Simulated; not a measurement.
# ZnO (P6_3mc): N_O, q = +1, part 2 of 2

How does the lattice of ZnO (P6_3mc) respond to N_O at charge +1, and which states lie at the filling edge? The model is a cell of 72 host atoms with 1 O taken out and 1 N put in.

Plane-wave PAW DFT, r2SCAN; relaxation and single points of a defect supercell at fixed charge in a uniform background.

So far: The starting structure; Relaxation, r2SCAN.

**3. Levels and charges at this geometry**

Level of this step: plane-wave PAW DFT, r2SCAN; single point of a charged defect supercell on the structure relaxed with r2SCAN; PAW set soft_1.

The relaxed structure is kept and the sampling changed to a 2×2×2 shifted mesh. This run also reports how far each state near the gap is spread, and the spin density at the nuclei.

The sampling is now a 2×2×2 shifted mesh.

Contents of qp1_M2.point/input.yaml:

```yaml
crystal:
  checkpoint: "../qp1_M2.relax.run"
  host: checkpoint
total_charge: 1
basis:
  ecutwfc: 500
  xc_grid: 2
hamiltonian:
  xc: r2scan
  pseudopotentials: { kind: paw, paw: { folder: soft_1 } }
kpoints:
  mp_grid: { grid: [2, 2, 2], shift: [0.5, 0.5, 0.5] }
magnetization:
  spin_polarized: true
  initial_magnetization: 2
  spin_locking: { lock_magnetization: hard }
scf:
  occupations: { method: fermi_dirac, width: 0.01 }
  max_iter: 100
output:
  forces: true
  eigenvalues: true
  charged_corrections:
    epsilon: [5.3, 5.3, 5.34]
    static_epsilon: [10.07, 10.07, 10.93]
    defect_position: [0.555556, 0.444444, 0.439946]
  eigenstates: { localisation: true }
  populations: true
  efg: {}
checkpoint:
  read: "../qp1_M2.relax.run"
  write: "../qp1_M2.point.run"
  compress: false
  write_wavefunctions: false
  write_every: 100000
```

The run is started by

```console
$ dft run input.yaml --threads 4 --pin off --max-ram 15073MiB --backend cpu --events-out ev --progress --plain --runs-dir out
```

Numbers of over 12 decimals in the logs are rounded to 6 here.

What it wrote:

```text
[...]
crystal.checkpoint: the structure is that of <dir>, a `relax` run, at its step 6: its result, under r2scan at a charge of 1 e; 72 atoms read, 0 with a starting moment; crystal.structure_sha256 for this input is
[...]
Crystal: 72 atoms, lattice volume = 850.248 Å³
Basis set: ecut = 500 eV, 21561 PW (Γ), exchange–correlation on 144×144×160 points (8 copies of the dense FFT grid, shifted against one another)
Bands: 396, of which v1, the nominal top of the filled ones, is band 323 counted from 1 (322 counted from 0)
Symmetry: 1 space group operations
[...]
k-points: 4 of 8 (time reversal used)
[...]
Stability of the state it starts from, as read at its close in the collinear treatment: not read, because the mixer in use, unlike msr1, does not test its closes by its own steps (another_mixer); its run was given moments
Starting moments: Σ|m| = 2 μB on 72 of 72 sites; this step starts from the density that it was given
[...]
SCF iter   1: F=—  HF=-140038.561490 eV  |F-HF|=—  |Δ(HF+E_count)|=         —  Δρ=2.27e-3 (↑6.30e-4 ↓2.27e-3)  dr2=6.69e-2  dr2_τ=7.75e-4  dr2_m=1.10e-2  M=2.000 μB ∫|m|=2.298 μB  β_m=1.20  ethr=9.43e-6  ⟨swp⟩=4.5  Hψ=21079  notcnv=0
[...]
spin=Collinear: Kerker preconditioning applied to the charge; magnetization (m = ρ↑ − ρ↓) channel mixes plain (no charge-response kernel on spin).
SCF iter   2: F=—  HF=-140038.570924 eV  |F-HF|=—  |Δ(HF+E_count)|=   9.43e-3  Δρ=2.20e-3 (↑8.04e-4 ↓2.20e-3)  dr2=1.14e-1  dr2_τ=3.01e-4  dr2_m=4.72e-3  M=2.000 μB ∫|m|=2.306 μB  β_m=1.20  ethr=9.43e-6  ⟨swp⟩=3.4  Hψ=6622  notcnv=0  κ⁻¹=1.0e0(r=1)
[...]
SCF iter  24: F=-140038.571640 eV  HF=-140038.571640 eV  |F-HF|=1.65e-8  |Δ(HF+E_count)|=   1.47e-8  Δρ=1.46e-6 (↑1.22e-6 ↓1.46e-6)  dr2=3.38e-8  dr2_τ=1.69e-10  dr2_m=6.72e-10  M=2.000 μB ∫|m|=2.299 μB  ethr=1.55e-11  ⟨swp⟩=9.1  Hψ=15698  notcnv=0
SCF 1 converged in 24 iterations: F = -140038.571640 eV  dr2 = 3.38e-8
[...]
at 1 of the mixer's solves, the last at iteration 4, it left a direction of its history that read negative out of its fit and stepped the other way along it
this state was not tested for a lower state beside it, because the mixer in use, unlike msr1, does not test its closes by its own steps (another_mixer; see scf.mixing.algorithm and scf.lower_state_search)
SCF converged after 24 iterations
Magnetization: 2.0000 μB (324.0000 up, 322.0000 down)
Absolute magnetization: 2.3157 μB (∫|ρ↑−ρ↓|, with the PAW one-centre terms)
[...]
Per-site moments (μB) at R_I (Å): [(0.00437878, 0.810476), (0.00234561, 0.811873), (0.041664, 0.807571), [... 69 left out ...]
Free energy (F): -140038.571640 eV
[...]
Internal energy: -140038.569291 eV  (E = F + TS)
E sigma→0 (E₀):  -140038.570466 eV
Entropy (-TS):   -0.002349 eV (-0.033 meV/atom)
Fermi energy:    6.923906 (↑ 7.898120, ↓ 6.923904) eV
[...]
--- Forces (eV/Å), atoms counted from 1 ---
  atom   1  Zn     0.01084578     0.02283187    -0.04914189
  atom   2  Zn     0.00044451     0.01519931    -0.00198909
  [... 27 atoms left out ...]
  atom  30  Zn     0.11339583     0.03702412    -0.00212362
  [... 1 atom left out ...]
  atom  32  O      0.00156564    -0.01490190    -0.00482426
  atom  33  Zn     0.05704230    -0.00421991     0.03870635
  [... 1 atom left out ...]
  atom  35  N     -0.22614465     0.08879917     0.07539990
  atom  36  O     -0.02097317    -0.00599235    -0.02139515
  [... 1 atom left out ...]
  atom  38  Zn     0.26776822    -0.13996374    -0.13013515
  [... 1 atom left out ...]
  atom  40  O     -0.03411025     0.03306071     0.17573618
  [... 19 atoms left out ...]
  atom  60  O      0.00674464     0.04904243    -0.03183863
  [... 1 atom left out ...]
  atom  62  Zn     0.07877141    -0.08294589     0.01019325
  [... 1 atom left out ...]
  atom  64  O      0.00101534     0.00134120    -0.05752297
  [... 8 atoms left out ...]
  max |Σ_I F_I| component: 8.15e-3 eV/Å
--- PAW observables at the nuclei: V_zz in 10²¹ V/m², potentials from the cell's mean, atoms counted from 1 ---
  [... 58 lines on atoms farther from the defect left out ...]
  atom  30  Zn V_zz =    -1.189995   η = 0.6757   by run symmetry: allowed
            electrostatic potential = -3945.226961 V   contact ρ = 169870.892159 e/Å³   contact ρ_s (e/Å³): all electrons -0.935650, valence -0.871184
  [... 2 lines on atoms farther from the defect left out ...]
  atom  32  O  V_zz =    +1.435515   η = 0.4458   by run symmetry: allowed
[...]
atom  33  Zn V_zz =    +6.236204   η = 0.1533   by run symmetry: allowed
[...]
atom  35  N  V_zz =    +5.876831   η = 0.4838   by run symmetry: allowed
[...]
atom  36  O  V_zz =    +1.699410   η = 0.1076   by run symmetry: allowed
[...]
atom  38  Zn V_zz =    +1.504181   η = 0.6771   by run symmetry: allowed
[...]
atom  40  O  V_zz =    +0.886445   η = 0.3902   by run symmetry: allowed
[...]
atom  60  O  V_zz =    +1.538648   η = 0.2535   by run symmetry: allowed
[...]
atom  62  Zn V_zz =    +0.820070   η = 0.8311   by run symmetry: allowed
[...]
atom  64  O  V_zz =    +1.143457   η = 0.4904   by run symmetry: allowed
[...]
F Makov-Payne    = n/a  (the rows are of the electrons' constant alone; dft place-levels tells what screens the charge)
[...]
--- Band table (eV; the first three rows and the last of 8) ---
[...]
[... further k-points left out ...]
--- Löwdin populations: 72 sites ---
  site symbol       q [e]    m [muB]
     0     Zn     10.5119     0.0016
     1     Zn     10.5138     0.0010
  [... 27 atoms left out ...]
    29     Zn     10.4924     0.0265
  [... 1 atom left out ...]
    31      O      7.2811     0.0711
    32     Zn     10.4872     0.0292
  [... 1 atom left out ...]
    34      N      6.2949     0.9330
    35      O      7.2821     0.0701
  [... 1 atom left out ...]
    37     Zn     10.4938     0.0239
  [... 1 atom left out ...]
    39      O      7.2887     0.0564
  [... 19 atoms left out ...]
    59      O      7.2845     0.0650
  [... 1 atom left out ...]
    61     Zn     10.4928     0.0265
  [... 1 atom left out ...]
    63      O      7.2861     0.0617
  [... 8 atoms left out ...]
  spilling = 0.009068 (of n_electrons = 646.000000)
```

Run time: 12 min. Hardware: 4 threads of Arm Neoverse V2, shared host; peak memory 8.3 GiB; 45 min of CPU time.

Reading the cycles: dr2 is the Hartree energy of the density residual (eV), the measure of convergence; HF is the Harris–Foulkes estimate of the energy, which meets the free energy F at convergence.

Under r2SCAN at a 2×2×2 shifted mesh the largest force component on this structure is 0.27 eV/Å, so it isn't at rest in these settings.

States next to the filling edge at the first k-point, on the run's own zero (eigenstates.tsv). The participation number counts the atoms that a state is spread over, of 72; bands count from 0.

| spin | band | energy (eV) | occupation | participation | largest share on | share |
| --- | --- | --- | --- | --- | --- | --- |
| down | 316 | 6.386 | 1.00 | 51.1 | N35 | 0.06 |
| down | 317 | 6.477 | 1.00 | 54.8 | O16 | 0.03 |
| down | 318 | 6.484 | 1.00 | 51.1 | O31 | 0.04 |
| down | 319 | 6.578 | 1.00 | 54.3 | O51 | 0.04 |
| down | 320 | 6.641 | 1.00 | 49.1 | N35 | 0.05 |
| down | 321 | 6.691 | 1.00 | 18.2 | N35 | 0.20 |
| down | 322 | 6.952 | 0.06 | 10.1 | N35 | 0.27 |
| down | 323 | 7.173 | 0.00 | 5.6 | N35 | 0.39 |
| down | 324 | 9.614 | 0.00 | 70.9 | O55 | 0.02 |
| down | 325 | 10.468 | 0.00 | 59.4 | O12 | 0.02 |
| down | 326 | 10.521 | 0.00 | 58.4 | O39 | 0.03 |
| up | 318 | 6.439 | 1.00 | 54.3 | O39 | 0.04 |
| up | 319 | 6.454 | 1.00 | 45.3 | O12 | 0.04 |
| up | 320 | 6.474 | 1.00 | 60.4 | O55 | 0.03 |
| up | 321 | 6.513 | 1.00 | 45.3 | N35 | 0.08 |
| up | 322 | 6.612 | 1.00 | 61.1 | O23 | 0.02 |
| up | 323 | 6.699 | 1.00 | 61.6 | N35 | 0.04 |
| up | 324 | 9.574 | 0.00 | 71.1 | O7 | 0.02 |
| up | 325 | 10.437 | 0.00 | 59.3 | O12 | 0.02 |
| up | 326 | 10.469 | 0.00 | 58.7 | O39 | 0.03 |
| up | 327 | 10.736 | 0.00 | 70.0 | O4 | 0.02 |
| up | 328 | 11.352 | 0.00 | 57.1 | O48 | 0.03 |

Löwdin populations of the atoms near the centre, and their excess over far atoms of the same element, which can also hold differences between inequivalent host sites (the log counts sites from 0):

| atom | distance from the centre (Å) | electrons | excess |
| --- | --- | --- | --- |
| N35 | 0.02 | 6.295 | - |
| Zn62 | 1.96 | 10.493 | -0.019 |
| Zn30 | 1.96 | 10.492 | -0.020 |
| Zn38 | 2.00 | 10.494 | -0.018 |
| Zn33 | 2.00 | 10.487 | -0.025 |
| O60 | 3.17 | 7.285 | -0.021 |
| O32 | 3.18 | 7.281 | -0.024 |
| O36 | 3.18 | 7.282 | -0.023 |

The largest moments in the atoms' spheres: N35 0.65, Zn33 0.07, O32 0.06, Zn62 0.06, Zn30 0.06, O36 0.06 μB.

Isotropic hyperfine couplings from the contact spin densities (Fermi contact term with core polarisation, no dipolar part), the largest:

| atom | isotope | distance from the centre (Å) | contact spin density (e/Å³) | A (MHz) |
| --- | --- | --- | --- | --- |
| Zn38 | 67Zn | 2.00 | -1.07 | -22.3 |
| Zn62 | 67Zn | 1.96 | -1.03 | -21.3 |
| Zn33 | 67Zn | 2.00 | -0.940 | -19.5 |
| N35 | 14N | 0.02 | 0.814 | 19.5 |
| Zn30 | 67Zn | 1.96 | -0.936 | -19.4 |
| Zn22 | 67Zn | 4.98 | -0.259 | -5.4 |
| Zn14 | 67Zn | 4.97 | -0.255 | -5.3 |
| O32 | 17O | 3.18 | 0.105 | -4.7 |
| Zn37 | 67Zn | 3.25 | -0.221 | -4.6 |
| Zn46 | 67Zn | 4.98 | -0.216 | -4.5 |

From the caveats of place-levels on the r2SCAN run of this state at a 2×2×2 shifted mesh, each cut to its opening words:

- charge +1 (2 μB): it parts from the run at its places by a charge that spreads by about 2 Å along one vector (1.5 Å or more is wide), by its potential at epsilon [5.3, 5.3, [...]
- charge +1 (2 μB): a band-filling correction moves a carrier to the host's band edge, which changes its energy by -0.084 eV
- charge +1 (2 μB): flagged: stability check not made

**4. Results**

```json
{
 "charge": "+1",
 "total moment": "2.00 μB, locked in the input",
 "energy gained in the first finished relaxation of this state as set up": "1.10 eV, from the randomly displaced start",
 "largest displacement from the ideal sites": "0.04 Å",
 "neighbours of N35": "Zn 1.95, Zn 1.96, Zn 1.99, Zn 2.02, O 3.17, O 3.18, O 3.19, O 3.19, O 3.19, O 3.21, O 3.23, O 3.23, Zn 3.23, O 3.23 Å",
 "move of N35 off its site": "0.02 Å",
 "states at the filling edge": "filled in part",
 "largest moment in an atom's sphere": "0.65 μB on N35"
}
```

At charge +1 the cell relaxes by 1.10 eV from its start (a figure that depends in part on that start) in its first finished relaxation; after the last one (r2SCAN) atoms stand up to 0.04 Å from the ideal sites. place-levels (r2SCAN) holds charge +1 at 2 μB (lowest) and 0 μB (0.11 eV over the lowest), and puts (+1/0) at -0.02 eV (with band filling) above the valence top, with a gap of 1.23 eV. The energy fell by 1.097 eV from the randomly displaced start; against the sites as typed, Zn30 ends farthest off, by 0.04 Å, once the mean shift is taken out. Against a neutral run at the same places, place-levels reads the difference in charge as wide (2.05 Å where it is widest against the cell, wide from 1.46 Å); the carrier so read can be that of either run. Under r2SCAN at a 2×2×2 shifted mesh, some levels at the filling edge are filled in part, under a smearing of 0.01 eV. Under r2SCAN at a 2×2×2 shifted mesh, the place-levels run that reads this state adds a band-filling term of -0.08 eV, which it does where it finds carriers beyond a band edge of the host. Keep in mind: r2SCAN makes the gap too small and tends to spread out bound carriers; force components of up to 0.27 eV/Å remain in a run at the final settings.

[Logs are printed without paths, hosts, clocks, repeated set-up lines and the standing remarks that a program may print on its own settings, such as how far it seeks lower states.]

[Hosts, paths, dates, database ids (printed as entryN), source tags and the programs' standing remarks are cut or masked in the printed files.]

[A defect's name tells the site on which it was built; relaxed atoms can leave that site.]

[For some hosts the program warned that the k-mesh of the response run may be too coarse for force constants and the static dielectric constant; such warnings are not shown here.]
